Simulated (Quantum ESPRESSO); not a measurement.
## MgO (Periclase): electronic free energy of the static lattice less the lowest against volume, fitted and tested on a withheld row

The database entry behind the starting cell differs from later determinations by our own check (about 0.1 % long), so it need not match the best structure at ambient conditions.

System: MgO (Periclase), 1 Mg and 1 O in the cell, space group Fm-3m. From the study “MgO (Periclase): pressure coefficients of the zone-centre modes”.

Method: DFT PBEsol, scalar-relativistic, plane waves, PseudoDojo norm-conserving pseudopotentials (Quantum ESPRESSO 7.5). Settings shared by all rows: cutoff 92 Ry, 8×8×8 k-mesh, fixed occupations, SCF threshold 1.00e-12 Ry.

Each row is one run; the cell is scaled evenly and the fractional positions agree within 0.0002.

The table, with one value held back (times on 4 MPI ranks of Arm Neoverse V2, shared host):

```
volume (Å³/atom)  electronic free energy of the static lattice less the lowest (meV/atom)   time
          8.4395                                                                    52.34  3.3 s
          8.5891                                                                    35.56  3.5 s
          8.7523                                                                        ?  3.6 s
          8.9316                                                                    10.16  3.5 s
          9.1308                                                                     2.74  3.6 s
          9.3544                                                                     0.00  3.6 s
           9.609                                                                     3.24  3.6 s
```

Fit the rows given and predict the electronic free energy of the static lattice less the lowest at volume = 8.7523 Å³/atom.

**Law.** Energy against volume follows the Birch–Murnaghan form, which is a polynomial in the Eulerian strain: third order, a cubic in t = (V/8.9316)^(−2/3) − 1. In symbols, E = c0 + c1 t + c2 t² + c3 t³, with electronic free energy of the static lattice less the lowest in meV/atom.

**Fit.** Least squares on 6 rows gives c0 = 10.163, c1 = 669.555, c2 = 11040.7 and c3 = 507.017.

```csv
volume (Å³/atom),t,computed,fit,computed − fit
8.4395,0.038504,52.34,52.342,-0.002
8.5891,0.02641,35.56,35.557,0.003
8.9316,0,10.16,10.163,-0.003
9.1308,-0.014598,2.74,2.740,0.000
9.3544,-0.030364,0.00,-0.002,0.002
9.609,-0.047568,3.24,3.241,-0.001
```

The slope vanishes at t = -0.03039, so the minimum lies at V = 8.9316 × (1 + t)^(−3/2) = 9.355 Å³/atom. There B = V d²E/dV² = (4/9)(1 + t)² (d²E/dt²) / V = 157 GPa.

**Prediction.** At volume = 8.7523 Å³/atom, t = 0.013611, so the law predicts 21.323 meV/atom. The computed value is 21.32 meV/atom, within one unit of its last digit of the prediction. The row lies between fitted rows, so this is an interpolation. The miss is of the size of the rounding of the printed values.

[Host names and launcher messages were left out of these logs when they were recorded.]

[Logs are printed without paths, hosts, clocks, repeated set-up lines and the standing remarks that a program may print on its own settings, such as how far it seeks lower states.]

[Hosts, paths, dates, database ids (printed as entryN), source tags and the programs' standing remarks are cut or masked in the printed files.]
